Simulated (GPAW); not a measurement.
# Cost against accuracy in the optics of AlAs

Settings are changed, step by step, from a base run on AlAs.

Method: DFT, PBE, plane-wave PAW (GPAW data sets), scalar-relativistic, RPA, optical limit, in GPAW 26.7.0.

Report form: the programs' logs are mostly left out.

**1. The structure**

Symmetry: F-43m, No. 216, cubic system. The conventional cell has a = 5.661 Å, b = 5.661 Å, c = 5.661 Å, α = 90.00°, β = 90.00°, γ = 90.00°. Nearest to As lie 4 Al at 2.45 Å. Nearest to Al lie 4 As at 2.45 Å. Farther neighbours are not listed.

Structure file:

```cif
data_structure
_symmetry_space_group_name_H-M 'F-43m'
_symmetry_Int_Tables_number 216
_cell_length_a 5.6608
_cell_length_b 5.6608
_cell_length_c 5.6608
_cell_angle_alpha 90.000
_cell_angle_beta 90.000
_cell_angle_gamma 90.000
_cell_volume 181.40
loop_
_atom_site_label
_atom_site_type_symbol
_atom_site_symmetry_multiplicity
_atom_site_Wyckoff_symbol
_atom_site_fract_x
_atom_site_fract_y
_atom_site_fract_z
_atom_site_occupancy
As1 As 4 c 0.25000 0.25000 0.25000 1
Al1 Al 4 a 0.00000 0.00000 0.00000 1
```

**2. Ground state**

First the ground state: is it a metal or has it a gap?

This step: DFT, PBE, plane-wave PAW (GPAW data sets), scalar-relativistic, ground state (GPAW 26.7.0).

Input file gs.py:

```python
from ase import Atoms
from ase.dft.bandgap import bandgap
from gpaw import GPAW, PW, FermiDirac

atoms = Atoms(['As', 'Al'],
              cell=[[0.000000000000, 2.830400000000, 2.830400000000],
                    [2.830400000000, 0.000000000000, 2.830400000000],
                    [2.830400000000, 2.830400000000, 0.000000000000]],
              scaled_positions=[[0.750000000000, 0.750000000000, 0.750000000000],
                                [0.000000000000, 0.000000000000, 0.000000000000]],
              pbc=[True, True, True])
atoms.calc = GPAW(mode=PW(500), xc='PBE', kpts={'size': (7, 7, 7), 'gamma': True},
                  occupations=FermiDirac(0.05), maxiter=150, txt='gs.txt')
print('energy (eV)', atoms.get_potential_energy())
print('Fermi level (eV)', atoms.calc.get_fermi_level())
print('valence electrons', atoms.calc.get_number_of_electrons())
print('gap (eV)', bandgap(atoms.calc, output=None)[0])
print('direct gap (eV)', bandgap(atoms.calc, direct=True, output=None)[0])
atoms.calc.write('gs.gpw')
```

On the command line:

```
$ OMP_NUM_THREADS=1 python gs.py
```

Wall time 3.8 s (1 thread of Arm Neoverse V2, shared host); peak memory 0.13 GiB.

This step gave:

```
energy                 : -9.348 eV
Fermi energy           : 5.067 eV
gap on the k-mesh      : 1.542 eV
direct gap on the mesh : 2.064 eV
electrons              : 8
```

There is a gap, 1.54 eV on this mesh (points off the mesh can give less), so no carriers' term is needed.

**3. Bands for the response**

At the fixed density, many empty bands are solved on the mesh of the response, since the spectrum sums over them.

This step: DFT, PBE, plane-wave PAW (GPAW data sets), scalar-relativistic, bands at fixed density (GPAW 26.7.0).

Input file nscf.py:

```python
from ase.dft.bandgap import bandgap
from gpaw import GPAW, FermiDirac

calc = GPAW('gs.gpw').fixed_density(kpts={'size': (11, 11, 11), 'gamma': True}, nbands=34, convergence={'bands': 28},
                                    occupations=FermiDirac(0.001), txt='nscf.txt')
print('gap (eV)', bandgap(calc, output=None)[0])
print('direct gap (eV)', bandgap(calc, direct=True, output=None)[0])
print('top band over the Fermi level (eV)', min(calc.get_eigenvalues(kpt=k)[27] for k in range(len(calc.get_ibz_k_points()))) - calc.get_fermi_level())
calc.write('full.gpw', mode='all')
```

On the command line:

```
$ OMP_NUM_THREADS=1 python nscf.py
```

It took 38 s on 1 thread; peak memory 0.18 GiB.

Numbers from this step:

| Quantity | Value |
| --- | --- |
| gap on the k-mesh | 1.477 eV |

**4. Dielectric function, RPA**

Transitions between filled and empty bands, summed over the zone, give the optical response, so mesh, band count and broadening shape it.

The induced potential is part of this response.

This step: DFT, PBE, plane-wave PAW (GPAW data sets), scalar-relativistic, RPA, optical limit (GPAW 26.7.0).

Input file df.py:

```python
from gpaw.response.df import DielectricFunction

df = DielectricFunction('full.gpw', frequencies={'type': 'nonlinear', 'domega0': 0.03, 'omega2': 8},
                        ecut=60,
                        eta=0.2,
                        nbands=28,
                        txt='df.txt')
for direction in ['x']:
    df.get_dielectric_function(xc='RPA', direction=direction, filename=f'df_{direction}.csv')
```

On the command line:

```
$ OMP_NUM_THREADS=1 python df.py
```

Wall time 4.6 s (1 thread); peak memory 0.27 GiB.

Numbers from this step:

```
electronic dielectric constant ε∞, mean over x, y and z (by symmetry where fewer were run) : 8.586
main peak of Im epsilon, first axis                                                        : 4.270 eV
centre of weight of the strongest loss peak in the window                                  : 15.75 eV
```

Values under the direct gap are tails of Lorentzian lines. Im ε, E ∥ x against photon energy; read off at these points:

```tsv
photon energy (eV)	Im ε, E ∥ x
0.0	0
1.0	0.195
2.0	1.03
3.0	6.32
4.0	15.7
4.3	19.8
5.0	13.3
6.0	6.29
7.0	4.75
8.0	3.12
9.0	2.17
10.0	1.74
11.0	1.05
12.0	0.697
13.0	0.460
14.0	0.399
15.0	0.342
16.0	0.287
17.0	0.262
18.0	0.208
19.0	0.201
20.0	0.170
21.0	0.148
```

The Im ε, E ∥ x has its highest peak at 4.29 eV. 

**5. ALDA kernel**

The adiabatic LDA kernel adds short-range exchange and correlation to the response; in crystals it binds no excitons.

This step: DFT, PBE, plane-wave PAW (GPAW data sets), scalar-relativistic, linear-response TDDFT with the ALDA kernel, optical limit (GPAW 26.7.0).

df.py: that of step 4 with these lines changed.

```diff
@@ -8,2 +8,2 @@
 for direction in ['x']:
-    df.get_dielectric_function(xc='RPA', direction=direction, filename=f'df_{direction}.csv')
+    df.get_dielectric_function(xc='ALDA', direction=direction, filename=f'df_{direction}.csv')
```

On the command line:

```
$ OMP_NUM_THREADS=1 python df.py
```

Elapsed: 5.7 s, on 1 thread; peak memory 0.53 GiB.

Read-outs, printed or worked out from the files:

- electronic dielectric constant ε∞, mean over x, y and z (by symmetry where fewer were run): 9.170
- main peak of Im epsilon, first axis: 4.238 eV
- centre of weight of the strongest loss peak in the window: 15.90 eV

The runs together. Table of Im ε by photon energy; read off at these points:

```tsv
photon energy (eV)	base run	ALDA kernel
0.00	0	0
0.50	0.0862	0.0962
1.00	0.195	0.218
1.50	0.382	0.428
2.00	1.03	1.14
2.50	1.89	2.15
3.00	6.32	7.26
3.50	9.40	11.1
4.00	15.7	18.4
4.24	19.8	22.1
4.29	19.9	21.8
4.50	16.2	16.9
5.00	13.3	13.9
5.50	11.4	11.2
6.00	6.29	6.27
6.50	5.47	5.43
7.00	4.75	4.75
7.50	3.59	3.51
8.00	3.12	2.97
8.50	2.19	2.16
9.00	2.17	2.12
9.50	1.65	1.57
10.00	1.74	1.63
10.50	1.16	1.07
11.00	1.05	0.973
11.50	0.736	0.662
12.00	0.697	0.636
12.50	0.520	0.473
13.00	0.460	0.430
13.50	0.374	0.357
14.00	0.399	0.388
14.50	0.352	0.341
15.00	0.342	0.327
15.50	0.316	0.304
16.00	0.287	0.276
16.50	0.286	0.269
17.00	0.262	0.240
17.50	0.259	0.239
18.00	0.208	0.195
18.50	0.226	0.214
19.00	0.201	0.188
19.50	0.208	0.187
20.00	0.170	0.154
20.50	0.154	0.143
21.00	0.148	0.137
21.50	0.135	0.128
```

ε∞ goes from 8.59 to 9.17, the main peak goes from 4.27 to 4.24 eV and the centre of weight of the strongest loss peak goes from 15.8 to 15.9 eV, at about the same cost with the bands' step included (this step alone took 5.7 s, against 4.6 s).

**6. Results**

```yaml
electronic_dielectric_constant_eps_infinity_mean_over_x_y_and_z_by_symmetry_where_fewer_were_run_rpa: 8.59
main_peak_of_im_epsilon_first_axis: 4.27 eV
centre_of_weight_of_the_strongest_loss_peak_in_the_window_first_axis: 15.8 eV
```

ε∞ moves in “ALDA kernel” (+7 %). On the mesh the gap is 1.48 eV and the least direct gap 2.06 eV, so on this mesh the band edges lie at different points. In the base spectrum excitons and phonon-assisted transitions are missing; PBE gaps are as a rule too small, which pulls the onset down and ε∞ up. The sum runs over mesh points, so small or evenly spaced maxima can still be ripples of the mesh.

[Machine, clock and banner lines and Python warnings are left out of the logs.]

[Logs are printed without paths, hosts, clocks, repeated set-up lines and the standing remarks that a program may print on its own settings, such as how far it seeks lower states.]

[Hosts, paths, dates, database ids (printed as entryN), source tags and the programs' standing remarks are cut or masked in the printed files.]
